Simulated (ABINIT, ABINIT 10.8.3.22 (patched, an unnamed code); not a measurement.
# A GW chain in ABINIT: KMgF3 (Pm-3m)

How does a plane-wave GW calculation on KMgF3 (Pm-3m) run from the first input to the gap?

Program: ABINIT 10.8.3.22 (patched build). Level of theory: PBE and many-body steps on it, plane waves. Results are calculated unless marked as measured.

**1. The structure**

It takes space group Pm-3m (No. 221, cubic). Conventional cell: a = 3.986 Å, b = 3.986 Å, c = 3.986 Å, α = 90.00°, β = 90.00°, γ = 90.00°. K has 12 F at 2.82 Å nearest. Nearest to Mg lie 6 F at 1.99 Å. Nearest to F lie 2 Mg at 1.99 Å and 4 K at 2.82 Å. Farther neighbours and most contacts between anions are not listed.

The cell and positions come from the Crystallography Open Database and are kept as given unless a step says otherwise.

**2. Ground state**

This step: ABINIT 10.8.3.22 (patched build); DFT, PBE, plane waves, norm-conserving pseudopotentials.

The ground-state density comes first.

File run.abi:

```
acell 3*1.0 Angstrom
rprim 
  3.985900000000 0.000000000000 0.000000000000
  0.000000000000 3.985900000000 0.000000000000
  0.000000000000 0.000000000000 3.985900000000
ntypat 3
znucl 19 12 9
natom 5
typat 1 2 3 3 3
xred 
  0.500000000000 0.500000000000 0.500000000000
  0.000000000000 0.000000000000 0.000000000000
  0.500000000000 0.000000000000 0.000000000000
  0.000000000000 0.500000000000 0.000000000000
  0.000000000000 0.000000000000 0.500000000000
pp_dirpath "pseudos"
pseudos "K.upf, Mg.upf, F.upf"
ecut 38
ngkpt 6 6 6
nshiftk 1
shiftk 0 0 0
kptopt 1
chksymbreak 0
nband 26
occopt 1
tolvrs 1e-10
nstep 60
prtwf 0
optforces 0
optstress 0
indata_prefix "in"
outdata_prefix "out"
tmpdata_prefix "tmp"
```

Command:

```sh
$ abinit run.abi > log
```

Numbers of over 12 decimals in the logs are rounded to 6 here.

The log of the run:

```text
.Version 10.8.3.22 of ABINIT. v10.8.2 released Aug 2026.

 Symmetries : space group Pm -3 m (#221); Bravais cP (primitive cubic)
================================================================================
 Values of the parameters that define the memory need of the present run
     intxc =       0    ionmov =       0      iscf =       7    lmnmax =       6
     lnmax =       6     mgfft =      45  mpssoang =       3    mqgrid =    3001
     natom =       5  nloc_mem =       1    nspden =       1   nspinor =       1
    nsppol =       1      nsym =      48    n1xccc =    2501    ntypat =       3
    occopt =       1   xclevel =       2
-    mband =          26        mffmem =           1         mkmem =          20
       mpw =        4801          nfft =       91125          nkpt =          20
================================================================================
  Rough estimation (10% accuracy) of disk space for files :
================================================================================

--------------------------------------------------------------------------------
------------- Echo of variables that govern the present computation ------------
--------------------------------------------------------------------------------
 -outvars: echo values of preprocessed input variables --------
            acell      1.8897261259E+00  1.8897261259E+00  1.8897261259E+00 Bohr

      chksymbreak           0
             ecut      3.80000000E+01 Hartree
-          fftalg         112

              ixc     -101130
              kpt      0.00000000E+00  0.00000000E+00  0.00000000E+00
                       1.66666667E-01  0.00000000E+00  0.00000000E+00
                       3.33333333E-01  0.00000000E+00  0.00000000E+00
                       5.00000000E-01  0.00000000E+00  0.00000000E+00
                       1.66666667E-01  1.66666667E-01  0.00000000E+00
                       3.33333333E-01  1.66666667E-01  0.00000000E+00
                       5.00000000E-01  1.66666667E-01  0.00000000E+00
                       3.33333333E-01  3.33333333E-01  0.00000000E+00
                       5.00000000E-01  3.33333333E-01  0.00000000E+00
   [... 9 further rows ...]
                       5.00000000E-01  5.00000000E-01  3.33333333E-01
                       5.00000000E-01  5.00000000E-01  5.00000000E-01
         kptrlatt        6    0    0      0    6    0      0    0    6
          kptrlen      4.51935562E+01
P           mkmem          20
            natom           5
            nband          26
            ngfft          45      45      45
             nkpt          20
            nstep          60
             nsym          48
           ntypat           3
              occ      2.000000  2.000000  2.000000  2.000000  2.000000  2.000000
                       2.000000  2.000000  2.000000  2.000000  2.000000  2.000000
                       2.000000  2.000000  2.000000  2.000000  2.000000  2.000000
                       2.000000  2.000000  0.000000  0.000000  0.000000  0.000000
                       0.000000  0.000000
        optforces           0
        optstress           0
            prtwf           0
            rprim      3.9859000000E+00  0.0000000000E+00  0.0000000000E+00
[...]
spgroup         221

           tolvrs      1.00000000E-10

             xred      5.0000000000E-01  5.0000000000E-01  5.0000000000E-01
[...]
znucl       19.00000   12.00000    9.00000

================================================================================

 chkinp: Checking input parameters for consistency.

================================================================================
== DATASET  1 ==================================================================
-   mpi_nproc: 1, omp_nthreads: -1 (-1 if OMP is not activated)

--- !DatasetInfo
iteration_state: {dtset: 1, }
dimensions: {natom: 5, nkpt: 20, mband: 26, nsppol: 1, nspinor: 1, nspden: 1, mpw: 4801, }
cutoff_energies: {ecut:  38.0, pawecutdg:  -1.0, }
electrons: {nelect:   4.00000000E+01, charge:   0.00000000E+00, occopt:   1.00000000E+00, tsmear:   1.00000000E-02, }

 Real(R)+Recip(G) space primitive vectors, cartesian coordinates (Bohr,Bohr^-1):
 R(1)=  7.5322594  0.0000000  0.0000000  G(1)=  0.1327623  0.0000000  0.0000000
 R(2)=  0.0000000  7.5322594  0.0000000  G(2)=  0.0000000  0.1327623  0.0000000
 R(3)=  0.0000000  0.0000000  7.5322594  G(3)=  0.0000000  0.0000000  0.1327623
 Unit cell volume ucvol=  4.2734222E+02 bohr^3
 Angles (23,13,12)=  9.00000000E+01  9.00000000E+01  9.00000000E+01 degrees

 getcut: wavevector=  0.0000  0.0000  0.0000  ngfft=  45  45  45
         ecut(hartree)=     38.000   => boxcut(ratio)=   2.10509

--- Pseudopotential description ------------------------------------------------
- K Generated using ONCVPSP code by D. R. Hamann
- 19.00000   9.00000  171031                  znucl, zion, pspdat
12 -101130 2 -1 2222                          pspcod,pspxc,lmax,lloc,mmax
     nproj     2     2     2
  pspatm : epsatm=    8.42413758
         --- l  ekb(1:nproj) -->
[...]
pspatm: atomic psp has been read  and splines computed

- Mg Generated using ONCVPSP code by D. R. Hamann
- 12.00000  10.00000  171031                  znucl, zion, pspdat
12 -101130 1 -1 1510                          pspcod,pspxc,lmax,lloc,mmax
     nproj     2     2     0
  pspatm : epsatm=    9.22893308
         --- l  ekb(1:nproj) -->
[...]
pspatm: atomic psp has been read  and splines computed

- F Generated using ONCVPSP code by D. R. Hamann
-  9.00000   7.00000  171031                  znucl, zion, pspdat
12 -101130 2 -1 832                           pspcod,pspxc,lmax,lloc,mmax
     nproj     2     2     1
  pspatm : epsatm=    4.87625608
         --- l  ekb(1:nproj) -->
[...]
2   -2.441503
 pspatm: atomic psp has been read  and splines computed

   1.29127356E+03                                ecore*ucvol(ha*bohr**3)
--------------------------------------------------------------------------------

_setup2: Arith. and geom. avg. npw (full set) are    4783.282    4783.267

================================================================================

--- !BeginCycle
iteration_state: {dtset: 1, }
solver: {iscf: 7, nstep: 60, nline: 4, wfoptalg: 0, }
tolerances: {tolvrs: 1.00E-10, }

     iter   Etot(hartree)      deltaE(h)  residm     vres2
 ETOT  1  -163.55526943779    -1.636E+02 8.362E-02 5.301E+02
 ETOT  2  -163.63340071615    -7.813E-02 1.782E-02 3.212E+02
 ETOT  3  -163.75806503791    -1.247E-01 4.209E-03 1.653E+01
 ETOT  4  -163.76187722171    -3.812E-03 5.080E-03 1.993E-01
 ETOT  5  -163.76188956426    -1.234E-05 7.122E-04 2.114E-02
 ETOT  6  -163.76189049445    -9.302E-07 3.042E-03 2.963E-03
 ETOT  7  -163.76189067933    -1.849E-07 4.627E-04 1.291E-04
 ETOT  8  -163.76189069890    -1.957E-08 2.363E-04 2.146E-06
 ETOT  9  -163.76189069903    -1.239E-10 2.916E-04 6.085E-08
 ETOT 10  -163.76189069904    -1.239E-11 1.463E-04 1.927E-09
 ETOT 11  -163.76189069905    -8.015E-12 1.719E-04 1.066E-10
 ETOT 12  -163.76189069905    -3.979E-12 8.621E-05 7.549E-13

 At SCF step   12       vres2   =  7.55E-13 < tolvrs=  1.00E-10 =>converged.

--- !ResultsGS
iteration_state: {dtset: 1, }
comment   : Summary of ground state results
lattice_vectors:
- [  7.5322594,   0.0000000,   0.0000000, ]
- [  0.0000000,   7.5322594,   0.0000000, ]
- [  0.0000000,   0.0000000,   7.5322594, ]
lattice_lengths: [   7.53226,    7.53226,    7.53226, ]
lattice_angles: [ 90.000,  90.000,  90.000, ] # degrees, (23, 13, 12)
lattice_volume:   4.2734222E+02
convergence: {deltae: -3.979E-12, res2:  7.549E-13, residm:  8.621E-05, diffor:  0.000E+00, }
etotal    :  -1.63761891E+02
entropy   :   0.00000000E+00
fermie    :   3.03224315E-02
cartesian_stress_tensor: null
pressure_GPa: null
xred      :
- [  5.0000E-01,   5.0000E-01,   5.0000E-01,  K]
- [  0.0000E+00,   0.0000E+00,   0.0000E+00, Mg]
- [  5.0000E-01,   0.0000E+00,   0.0000E+00,  F]
- [  0.0000E+00,   5.0000E-01,   0.0000E+00,  F]
- [  0.0000E+00,   0.0000E+00,   5.0000E-01,  F]
cartesian_forces: null
force_length_stats: {min: null, max: null, mean: null, }

 Integrated electronic density in atomic spheres:
 ------------------------------------------------
 Atom  Sphere_radius  Integrated_density
[...]
================================================================================

 ----iterations are completed or convergence reached----

 Mean square residual over all n,k,spin=   24.116E-08; max=  86.214E-06
 reduced coordinates (array xred) for    5 atoms
       0.500000000000      0.500000000000      0.500000000000
       0.000000000000      0.000000000000      0.000000000000
       0.500000000000      0.000000000000      0.000000000000
       0.000000000000      0.500000000000      0.000000000000
       0.000000000000      0.000000000000      0.500000000000
 rms dE/dt=  0.0000E+00; max dE/dt=  0.0000E+00; dE/dt below (all hartree)
    1       0.000000000000      0.000000000000      0.000000000000
    2       0.000000000000      0.000000000000      0.000000000000
    3       0.000000000000      0.000000000000      0.000000000000
    4       0.000000000000      0.000000000000      0.000000000000
    5       0.000000000000      0.000000000000      0.000000000000

 cartesian coordinates (angstrom) at end:
    1      1.992950     1.992950     1.992950
    2      0.000000     0.000000     0.000000
    3      1.992950     0.000000     0.000000
    4      0.000000     1.992950     0.000000
    5      0.000000     0.000000     1.992950
 length scales=  1.889726125908  1.889726125908  1.889726125908 bohr
              =  1.000000000000  1.000000000000  1.000000000000 angstroms
 prteigrs : about to open file out_EIG
 Fermi (or HOMO) energy (hartree) =   0.03032   Average Vxc (hartree)=  -0.36156
 Eigenvalues (hartree) for nkpt=  20  k points:
 kpt#   1, nband= 26, wtk=  0.00463, kpt=  0.0000  0.0000  0.0000 (reduced coord)
  -2.57305   -1.35221   -1.35221   -1.35221   -0.91146   -0.70617   -0.68220   -0.68220
  -0.30477   -0.30477   -0.30477   -0.05792   -0.05792   -0.05792    0.00754    0.00754
   0.00754    0.01835    0.01835    0.01835    0.30056    0.40210    0.40210    0.48035
   0.48035    0.48035
 prteigrs : prtvol=0 or 1, do not print more k-points.

--- !EnergyTerms
iteration_state     : {dtset: 1, }
comment             : Components of total free energy in Hartree
kinetic             :  9.32337936666614E+01
hartree             :  4.93592468036626E+01
xc                  : -3.11789107569497E+01
Ewald energy        : -1.00018335275160E+02
psp_core            :  3.02163817822198E+00
local_psp           : -1.56444680899318E+02
non_local_psp       : -2.17346424161695E+01
total_energy        : -1.63761890699052E+02
total_energy_eV     : -4.45618806018403E+03
band_energy         : -2.13551125587156E+01

== END DATASET(S) ==============================================================
================================================================================

 -outvars: echo values of variables after computation  --------
           etotal     -1.6376189070E+02
            nband          26
             nkpt          20
          spgroup         221
 [... the other variables as echoed above ...]

 Calculation completed.
```

The job ended after 83 s (1 MPI rank of Arm Neoverse V2, shared host; peak memory 0.11 GiB).

Numbers from this step:

```
total energy               : -4456.1881 eV
gap                        : 7.354 eV
k of the valence top       : 0.5, 0.5, 0.5
k of the conduction bottom : 0, 0, 0
least direct gap           : 7.679 eV
```

The gap is indirect, with the least direct gap 0.33 eV higher.

(Continued in part 2 of 3.)

[Paths, hosts, dates, memory and timing lines, banners, echoed tables and standing remarks are left out of the program output.]

[Logs are printed without paths, hosts, clocks, repeated set-up lines and the standing remarks that a program may print on its own settings, such as how far it seeks lower states.]

[Runs of the session that timed out or met a known fault of the program may be left out.]

[Hosts, paths, dates, database ids (printed as entryN), source tags and the programs' standing remarks are cut or masked in the printed files.]

[G0W0 gaps are taken among the corrected bands and points alone; a level outside them can change the order at an edge.]

[Where the unnamed code stands beside ABINIT at settings called matched, ABINIT's density can come from a denser mesh and the files from another edition; pairs whose starting gaps differed by over 0.03 eV were left out, so agreement reads better than it is.]
